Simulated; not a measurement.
**V_O-V_Sr (0) in a 54-atom cell of SrO (Fm-3m)**

One charge state (0) of a complex in SrO (Fm-3m), run in a cell of 54 host atoms with 1 O and 1 Sr taken out.

Method: plane-wave PAW DFT, r2SCAN; relaxation and single points of a defect supercell.

### 1. The structure

The cell holds 52 atoms: 26 Sr and 26 O. Cell: a = 10.947 Å, b = 10.947 Å, c = 10.947 Å, α = 60.0°, β = 60.0°, γ = 60.0°. It derives from SrO (space group Fm-3m). Nearest the centre at fractional (0.583, 0.583, 0.417): O33 at 2.88 Å, O45 at 2.88 Å, Sr30 at 2.88 Å, Sr42 at 2.88 Å, O35 at 2.88 Å, O47 at 2.88 Å, Sr32 at 2.88 Å, Sr44 at 2.88 Å.

Coordinates:

```xyz
52
Lattice="0.0000 7.7404 7.7404 7.7404 0.0000 7.7404 7.7404 7.7404 0.0000" Properties=species:S:1:pos:R:3 pbc="T T T"
Sr    2.5801    2.5801    2.5801
O     0.0000    0.0000    0.0000
Sr    5.1603    5.1603    2.5801
O     2.5801    2.5801    0.0000
Sr    7.7404    7.7404    2.5801
O     5.1603    5.1603    0.0000
Sr    5.1603    2.5801    5.1603
O     2.5801    0.0000    2.5801
Sr    7.7404    5.1603    5.1603
O     5.1603    2.5801    2.5801
Sr   10.3205    7.7404    5.1603
O     7.7404    5.1603    2.5801
Sr    7.7404    2.5801    7.7404
O     5.1603    0.0000    5.1603
Sr   10.3205    5.1603    7.7404
O     7.7404    2.5801    5.1603
Sr   12.9007    7.7404    7.7404
O    10.3205    5.1603    5.1603
Sr    2.5801    5.1603    5.1603
O     0.0000    2.5801    2.5801
Sr    5.1603    7.7404    5.1603
O     2.5801    5.1603    2.5801
Sr    7.7404   10.3205    5.1603
O     5.1603    7.7404    2.5801
Sr    5.1603    5.1603    7.7404
O     2.5801    2.5801    5.1603
O     5.1603    5.1603    5.1603
Sr   10.3205   10.3205    7.7404
O     7.7404    7.7404    5.1603
Sr    7.7404    5.1603   10.3205
O     5.1603    2.5801    7.7404
Sr   10.3205    7.7404   10.3205
O     7.7404    5.1603    7.7404
Sr   12.9007   10.3205   10.3205
O    10.3205    7.7404    7.7404
Sr    2.5801    7.7404    7.7404
O     0.0000    5.1603    5.1603
Sr    5.1603   10.3205    7.7404
O     2.5801    7.7404    5.1603
Sr    7.7404   12.9007    7.7404
O     5.1603   10.3205    5.1603
Sr    5.1603    7.7404   10.3205
O     2.5801    5.1603    7.7404
Sr    7.7404   10.3205   10.3205
O     5.1603    7.7404    7.7404
Sr   10.3205   12.9007   10.3205
O     7.7404   10.3205    7.7404
Sr    7.7404    7.7404   12.9007
O     5.1603    5.1603   10.3205
Sr   10.3205   10.3205   12.9007
Sr   12.9007   12.9007   12.9007
O    10.3205   10.3205   10.3205
```

Known beforehand: the electronic dielectric constant, 3.86, and the static one, 21.43, computed on the host (DFPT, PBEsol, on the r2SCAN cell), and a cell off the functional's own equilibrium shifts the ionic part.

The cell's shortest repeat is 10.9 Å.

### 2. Geometry, r2SCAN

Random displacements of about 0.05 Å break the site symmetry at the start, so that the relaxation can reach a distorted minimum if there is one. Forces are taken at one point at (¼, ¼, ¼).

File q0.relax/input.yaml:

```yaml
crystal:
  lattice:
    - [0.0, 2.58013597, 2.58013597]
    - [2.58013597, 0.0, 2.58013597]
    - [2.58013597, 2.58013597, 0.0]
  atoms:
    - { symbol: Sr, position: [0.5, 0.5, 0.5] }
    - { symbol: O, position: [0.0, 0.0, 0.0] }
  supercell: [3, 3, 3]
  defects: [{ vacancy: 51 }, { vacancy: 26 }]
basis:
  ecutwfc: 500
  xc_grid: 2
hamiltonian:
  xc: r2scan
  pseudopotentials: { kind: paw, paw: { folder: soft_1 } }
kpoints:
  mp_grid: { grid: [1, 1, 1], shift: [0.25, 0.25, 0.25] }
scf:
  occupations: { method: fixed }
  max_iter: 60
output:
  forces: true
  charged_corrections:
    epsilon: 3.86
    static_epsilon: 21.43
    defect_position: [0.583333, 0.583333, 0.416667]
relax:
  f_tol: 0.02
  max_steps: 80
  random_displacement: { amplitude: 0.05, seed: 7882 }
checkpoint:
  write: "../q0.relax.run"
  compress: false
  write_wavefunctions: true
  write_every: 100000
```

Launch:

```
$ dft run input.yaml --threads 4 --pin off --max-ram 15073MiB --backend cpu --events-out ev --progress --plain --runs-dir out
```

Numbers of over 12 decimals in the logs are rounded to 6 here.

What it wrote:

```text
[... repeated set-up lines and file paths are left out, and long positions are rounded to six places ...]
Engine: dft, aarch64-unknown-linux-gnu
Pseudopotentials: kind: paw
Pseudopotential: Sr, paw, valence charge 10, recommended cutoff 500 eV (meta_gga), soft_1/Sr.paw
Pseudopotential: O, paw, valence charge 6, recommended cutoff 500 eV (meta_gga), soft_1/O.paw
Functional definition: r2SCAN
  parameter k0 = 0.174
  parameter k1 = 0.065
  parameter a1 = 4.9479
  exchange = r2scan_x(k0 = k0, k1 = k1, a1 = a1)
  correlation = r2scan_c
Crystal: 52 atoms, lattice volume = 927.516 Å³
Basis set: ecut = 500 eV, 23505 PW (Γ), exchange–correlation on 160×160×160 points (8 copies of the dense FFT grid, shifted against one another)
Bands: 260, of which v1, the nominal top of the filled ones, is band 208 counted from 1 (207 counted from 0)
Symmetry: 1 space group operations
k-points: 1
Non-local potential: Sr, projectors of the file, l = 0: 3, l = 1: 2, l = 2: 2
Non-local potential: O, projectors of the file, l = 0: 2, l = 1: 2, l = 2: 1
PAW form: soft (Blöchl's): semilocal exchange-correlation on the pseudo side does not see the compensation charge
PAW frozen core: Sr, regenerated for the run's functional (the file was generated under x = pbe(κ = 0.804, μ = 0.219515), c = pbe(β = 0.066725))
PAW frozen core: O, regenerated for the run's functional (the file was generated under x = pbe(κ = 0.804, μ = 0.219515), c = pbe(β = 0.066725))
PAW one-centre angular grid: Sr, 302 points (default); XC on 160 Gauss nodes
PAW one-centre angular grid: O, 302 points (default); XC on 160 Gauss nodes
Initial density: superposition of atomic densities (chi_scale 0.1, normalization cell, long waves kept (reshape's long-wave potential 0.30 eV rms))
Initial wavefunctions: pseudopotential atomic-orbital guess
Functional: x = r2scan, c = r2scan; τ floored in thin density (d = 2e-4 eV/Å³)
SCF iter   1: F=—  HF=-107299.352292 eV  |F-HF|=—  |Δ(HF+E_count)|=         —  Δρ=7.94e-2  dr2=5.47e1  dr2_τ=2.08e0  ethr=3.10e-3  ⟨swp⟩=13.0  Hψ=1856  notcnv=0  defer=49
preconditioner: auto → Resta (q_TF=auto, 2.387 Å⁻¹)  ε∞=3.2  [insulator: Δε(μ)=0.231 eV  Ē_g=15.862 eV  n_scr=180 (ndim 8)  ℏωp=23.3 eV  f_vac=0.003  ε∞_Penn≈3.2]
SCF iter   2: F=—  HF=-107299.610102 eV  |F-HF|=—  |Δ(HF+E_count)|=   2.58e-1  Δρ=4.21e-2  dr2=2.17e1  dr2_τ=2.46e0  ethr=3.10e-3  ⟨swp⟩=5.0  Hψ=638  notcnv=0  defer=49
SCF iter   3: F=—  HF=-107296.690554 eV  |F-HF|=—  |Δ(HF+E_count)|=    2.92e0  Δρ=1.83e-2  dr2=4.98e0  dr2_τ=1.13e-1  ethr=3.10e-3  ⟨swp⟩=4.0  Hψ=464  notcnv=0  defer=48
SCF iter   4: F=—  HF=-107298.459077 eV  |F-HF|=—  |Δ(HF+E_count)|=    1.77e0  Δρ=4.27e-2  dr2=3.64e1  dr2_τ=7.32e-1  ethr=1.20e-3  ⟨swp⟩=6.0  Hψ=420  notcnv=0  defer=50  recentre
SCF iter   5: F=—  HF=-107297.610458 eV  |F-HF|=—  |Δ(HF+E_count)|=   8.49e-1  Δρ=1.44e-2  dr2=2.17e0  dr2_τ=1.55e-1  ethr=1.20e-3  ⟨swp⟩=5.0  Hψ=458  notcnv=0  defer=49
SCF iter   6: F=—  HF=-107297.340027 eV  |F-HF|=—  |Δ(HF+E_count)|=   2.70e-1  Δρ=5.59e-3  dr2=4.82e-1  dr2_τ=8.45e-3  ethr=5.22e-4  ⟨swp⟩=4.0  Hψ=593  notcnv=0  defer=46
SCF iter   7: F=—  HF=-107297.318621 eV  |F-HF|=—  |Δ(HF+E_count)|=   2.14e-2  Δρ=3.65e-3  dr2=2.63e-1  dr2_τ=5.58e-3  ethr=1.16e-4  ⟨swp⟩=4.0  Hψ=247  notcnv=0  defer=48
SCF iter   8: F=—  HF=-107297.297564 eV  |F-HF|=—  |Δ(HF+E_count)|=   2.11e-2  Δρ=2.53e-3  dr2=1.32e-1  dr2_τ=2.38e-3  ethr=6.33e-5  ⟨swp⟩=4.0  Hψ=289  notcnv=0  defer=50
SCF iter   9: F=—  HF=-107297.286846 eV  |F-HF|=—  |Δ(HF+E_count)|=   1.07e-2  Δρ=1.88e-3  dr2=7.01e-2  dr2_τ=1.35e-3  ethr=3.16e-5  ⟨swp⟩=4.0  Hψ=225  notcnv=0  defer=50
SCF iter  10: F=—  HF=-107297.279018 eV  |F-HF|=—  |Δ(HF+E_count)|=   7.83e-3  Δρ=1.13e-3  dr2=2.52e-2  dr2_τ=4.72e-4  ethr=1.68e-5  ⟨swp⟩=4.0  Hψ=226  notcnv=0  defer=50
SCF iter  11: F=—  HF=-107297.275246 eV  |F-HF|=—  |Δ(HF+E_count)|=   3.77e-3  Δρ=1.96e-4  dr2=7.05e-4  dr2_τ=1.36e-5  ethr=6.05e-6  ⟨swp⟩=5.0  Hψ=364  notcnv=0  defer=50
SCF iter  12: F=—  HF=-107297.276987 eV  |F-HF|=—  |Δ(HF+E_count)|=   1.74e-3  Δρ=1.12e-4  dr2=1.07e-4  dr2_τ=9.20e-6  ethr=1.70e-7  ⟨swp⟩=3.0  Hψ=414  notcnv=0  defer=50
SCF iter  13: F=-107297.276967 eV  HF=-107297.276970 eV  |F-HF|=2.38e-6  |Δ(HF+E_count)|=   1.74e-5  Δρ=2.66e-5  dr2=6.48e-6  dr2_τ=5.85e-7  ethr=2.40e-9  ⟨swp⟩=4.0  Hψ=1072  notcnv=0
SCF 1 converged in 13 iterations: F = -107297.276967 eV  dr2 = 6.48e-6
  greatest PAW one-centre occupation: 0.989 electrons in one spin orbital (limit 2), on the Sr atom at site 39 (counted from 0), in its partial waves of l = 0
relax step   1: F+E_penalty+E_count = -107297.27696721 eV  Δ(F+E_penalty+E_count) = +0.000e0 eV  max|allowed force component| = 2.367e0 eV/Å  Δτ_max = 0.0000 Å  (13 SCF iters, dr2 threshold 1.00e-5 eV, accepted)
[... the SCF cycles and remarks between the steps are left out from here to the last step ...]
relax step   2: F+E_penalty+E_count = -107299.91516563 eV  Δ(F+E_penalty+E_count) = -2.638e0 eV  max|allowed force component| = 5.885e-1 eV/Å  Δτ_max = 0.1998 Å  (7 SCF iters, dr2 threshold 1.00e-4 eV, accepted)
relax step   3: F+E_penalty+E_count = -107300.30097815 eV  Δ(F+E_penalty+E_count) = -3.858e-1 eV  max|allowed force component| = 5.114e-2 eV/Å  Δτ_max = 0.1315 Å  (6 SCF iters, dr2 threshold 2.16e-5 eV, accepted)
SCF iter   1: F=—  HF=-107300.294449 eV  |F-HF|=—  |Δ(HF+E_count)|=         —  Δρ=6.83e-4  dr2=3.18e-3  dr2_τ=5.09e-2  ethr=9.23e-6  ⟨swp⟩=6.0  Hψ=643  notcnv=0  defer=50
SCF iter   2: F=—  HF=-107300.302807 eV  |F-HF|=—  |Δ(HF+E_count)|=   8.36e-3  Δρ=3.19e-4  dr2=7.79e-4  dr2_τ=6.61e-5  ethr=7.65e-7  ⟨swp⟩=2.0  Hψ=488  notcnv=0  defer=50
SCF iter   3: F=—  HF=-107300.302709 eV  |F-HF|=—  |Δ(HF+E_count)|=   9.82e-5  Δρ=1.57e-4  dr2=1.83e-4  dr2_τ=2.66e-5  ethr=1.87e-7  ⟨swp⟩=2.0  Hψ=394  notcnv=0  defer=50
SCF iter   4: F=—  HF=-107300.302704 eV  |F-HF|=—  |Δ(HF+E_count)|=   4.39e-6  Δρ=4.04e-5  dr2=1.16e-5  dr2_τ=1.80e-6  ethr=4.39e-8  ⟨swp⟩=2.0  Hψ=394  notcnv=0  defer=48
SCF iter   5: F=—  HF=-107300.304398 eV  |F-HF|=—  |Δ(HF+E_count)|=   1.69e-3  Δρ=1.26e-5  dr2=1.27e-6  dr2_τ=1.62e-7  ethr=2.79e-9  ⟨swp⟩=2.0  Hψ=399  notcnv=0  defer=48
SCF iter   6: F=—  HF=-107300.304399 eV  |F-HF|=—  |Δ(HF+E_count)|=   8.45e-7  Δρ=4.51e-6  dr2=1.50e-7  dr2_τ=1.50e-8  ethr=3.06e-10  ⟨swp⟩=2.0  Hψ=420  notcnv=0  defer=48
SCF iter   7: F=—  HF=-107300.304399 eV  |F-HF|=—  |Δ(HF+E_count)|=   5.99e-8  Δρ=3.60e-6  dr2=1.01e-7  dr2_τ=1.09e-8  ethr=2.40e-11  ⟨swp⟩=5.0  Hψ=925  notcnv=0
SCF iter   8: F=-107300.304399 eV  HF=-107300.304399 eV  |F-HF|=9.17e-10  |Δ(HF+E_count)|=   1.15e-8  Δρ=5.18e-7  dr2=3.29e-9  dr2_τ=1.11e-10  ethr=2.40e-11  ⟨swp⟩=4.0  Hψ=732  notcnv=0
SCF 4 converged in 8 iterations: F = -107300.304399 eV  dr2 = 3.29e-9
relax step   4: F+E_penalty+E_count = -107300.30439881 eV  Δ(F+E_penalty+E_count) = -3.421e-3 eV  max|allowed force component| = 8.725e-3 eV/Å  Δτ_max = 0.0129 Å  (8 SCF iters, accepted)
NSCF: frozen V_eff on 1 k-points
the band table was solved once a step of the walk had ended and its energy, with any forces and stress, was formed, with the checks that follow a solve (1406 applications of the Hamiltonian). They found nothing against the state; [...]
iter 1 solved again at ethr=1.00e-12 eV; its pass at ethr=3.10e-3 eV (dr2=3.42e-9 eV) is discarded
SCF iter   1: F=—  HF=-107300.304399 eV  |F-HF|=—  |Δ(HF+E_count)|=         —  Δρ=5.20e-7  dr2=3.30e-9  dr2_τ=1.12e-10  ethr=1.00e-12  ⟨swp⟩=2.0  Hψ=929  notcnv=0
SCF iter   2: F=-107300.304399 eV  HF=-107300.304399 eV  |F-HF|=7.28e-10  |Δ(HF+E_count)|=  8.44e-10  Δρ=2.76e-7  dr2=1.33e-9  dr2_τ=5.69e-11  ethr=1.00e-12  ⟨swp⟩=3.0  Hψ=514  notcnv=0
SCF 5 converged in 2 iterations: F = -107300.304399 eV  dr2 = 1.33e-9
NSCF: frozen V_eff on 1 k-points
the band table was solved once a step of the walk had ended and its energy, with any forces and stress, was formed, with the checks that follow a solve (922 applications of the Hamiltonian). They found nothing against the state; [...]
SCF converged after 2 iterations
Free energy (F): -107300.304399 eV
Harris-Foulkes:  -107300.304399 eV  (|F-HF|=7.28e-10)
Internal energy: -107300.304399 eV  (E = F + TS)
E sigma→0 (E₀):  -107300.304399 eV
Fermi energy:    7.256993 eV
--- Per-component energies (eV) ---
  E_band       = -2030.790887
  E_kinetic    = 10546.467431
  E_local      = -25036.635709  (includes V_loc(G=0)·N_el)
  E_nonlocal   = 7390.005993
  E_hartree    = 7058.762539
  E_xc         = -6189.239096
  E_vxc        = -7171.139764  (∫ρ·V_xc dr)
  E_paw        = -74783.634843  (= ΣΔE_a)
  E_vpaw       = -2289.113038  (= ΣTr[D̂ρ^β])
  E_aug_tail   = 0.006945  (compensation charges beyond the density's cutoff)
  E_vtau       = 412.093876  (kinetic-family band-sum trace: ∫τ·v_τ [+ j·A + Jᵃ·Aᵃ] dr)
  E_ewald      = -26281.410248
  E_core_change = -4.627410  (= ΣΔE_core)
  E_smearing   = -0.000000  (= −TS)
  E_closure    = 0.000000  (closes the sum)
  Σ components = -107300.304399   (vs F -107300.304399, Δ=0.00e0)
--- Forces (eV/Å), atoms counted from 1 ---
  atom   1  Sr    -0.00046656     0.00065701     0.00136378
  atom   2  O      0.00006193    -0.00072878    -0.00057497
  [... 22 atoms left out ...]
  atom  25  Sr    -0.00125804    -0.00008123     0.00082500
  [... 3 atoms left out ...]
  atom  29  O     -0.00056189    -0.00027739     0.00652833
  atom  30  Sr     0.00158139    -0.00035690     0.00729343
  [... 1 atom left out ...]
  atom  32  Sr    -0.00061842    -0.00021913     0.00510821
  atom  33  O     -0.00060302    -0.00106400     0.00046709
  [... 1 atom left out ...]
  atom  35  O      0.00234734    -0.00063326    -0.00016265
  [... 6 atoms left out ...]
  atom  42  Sr     0.00091296    -0.00001946     0.00624873
  [... 1 atom left out ...]
  atom  44  Sr     0.00064901    -0.00071380     0.00588197
  atom  45  O     -0.00211502    -0.00066452    -0.00066730
  [... 1 atom left out ...]
  atom  47  O     -0.00072198     0.00255004     0.00078079
  [... 5 atoms left out ...]
  max |Σ_I F_I| component: 6.77e-3 eV/Å
--- Band table (eV) ---
  k-point 0: bands = ["-26.5224", "-26.4983", "-26.4963", "-26.4944", [... 252 left out ...] "14.9549", "15.0576", "15.1189", "15.1348"]
--- Relaxed structure (4 steps of the walk, 4 accepted, 0 SCFs on fresh bases) ---
  F+E_penalty+E_count = -107300.30439881 eV   max|allowed force component| = 8.725e-3 eV/Å
  atoms:
    - { symbol: Sr, position: [0.166165, 0.165852, 0.167453] }
    - { symbol: O, position: [-0.003966, -0.004305, 0.004488] }
    [... 22 atoms left out ...]
    - { symbol: Sr, position: [0.500233, 0.499913, 0.173870] }
    [... 3 atoms left out ...]
    - { symbol: O, position: [0.318978, 0.318672, 0.681485] }
    - { symbol: Sr, position: [0.485056, 0.842487, 0.157778] }
    [... 1 atom left out ...]
    - { symbol: Sr, position: [0.485012, 0.842517, 0.515470] }
    - { symbol: O, position: [0.322297, 0.682114, 0.318044] }
    [... 1 atom left out ...]
    - { symbol: O, position: [0.322334, 0.682100, 0.678180] }
    [... 6 atoms left out ...]
    - { symbol: Sr, position: [0.842844, 0.484704, 0.157788] }
    [... 1 atom left out ...]
    - { symbol: Sr, position: [0.842859, 0.484651, 0.515475] }
    - { symbol: O, position: [0.682445, 0.321984, 0.318042] }
    [... 1 atom left out ...]
    - { symbol: O, position: [0.682400, 0.321996, 0.678200] }
    [... 5 atoms left out ...]
```

Elapsed: 89 s, on 4 threads of Arm Neoverse V2, shared host; peak memory 2.1 GiB; 5.7 min of CPU time.

The steps of the relaxation:

| step | energy less that of the first step (eV) | largest force component (eV/Å) |
| --- | --- | --- |
| 1 | 0.0000 | 2.3670 |
| 2 | -2.6382 | 0.5885 |
| 3 | -3.0240 | 0.0511 |
| 4 | -3.0274 | 0.0087 |

The atoms that moved most (Å, from the sites as typed, ahead of the random displacement, the mean shift of all atoms taken out):

| atom | dx | dy | dz | length |
| --- | --- | --- | --- | --- |
| O29 | 0.000 | 0.000 | -0.217 | 0.217 |
| O33 | 0.000 | -0.208 | 0.041 | 0.212 |
| O45 | -0.208 | 0.000 | 0.041 | 0.212 |
| O35 | 0.207 | 0.000 | 0.041 | 0.211 |
| O47 | 0.000 | 0.207 | 0.041 | 0.211 |
| Sr44 | 0.000 | 0.189 | -0.038 | 0.193 |
| Sr32 | 0.189 | 0.000 | -0.038 | 0.193 |
| Sr42 | -0.189 | 0.001 | -0.038 | 0.192 |

The largest force component ends at 0.0087 eV/Å, within the tolerance of 0.02 eV/Å. The energy fell by 3.03 eV, counted from the randomly displaced start.

The atoms nearest to the centre after the run:

| atom | distance (Å) |
| --- | --- |
| Sr30 | 3.032 |
| Sr42 | 3.035 |
| Sr32 | 3.038 |
| Sr44 | 3.040 |
| O33 | 3.054 |
| O45 | 3.056 |
| O35 | 3.058 |
| O47 | 3.061 |

(Part 1 of 2 ends here.)

[Logs are printed without paths, hosts, clocks, repeated set-up lines and the standing remarks that a program may print on its own settings, such as how far it seeks lower states.]

[Hosts, paths, dates, database ids (printed as entryN), source tags and the programs' standing remarks are cut or masked in the printed files.]

[A defect's name tells the site on which it was built; relaxed atoms can leave that site.]

[For some hosts the program warned that the k-mesh of the response run may be too coarse for force constants and the static dielectric constant; such warnings are not shown here.]
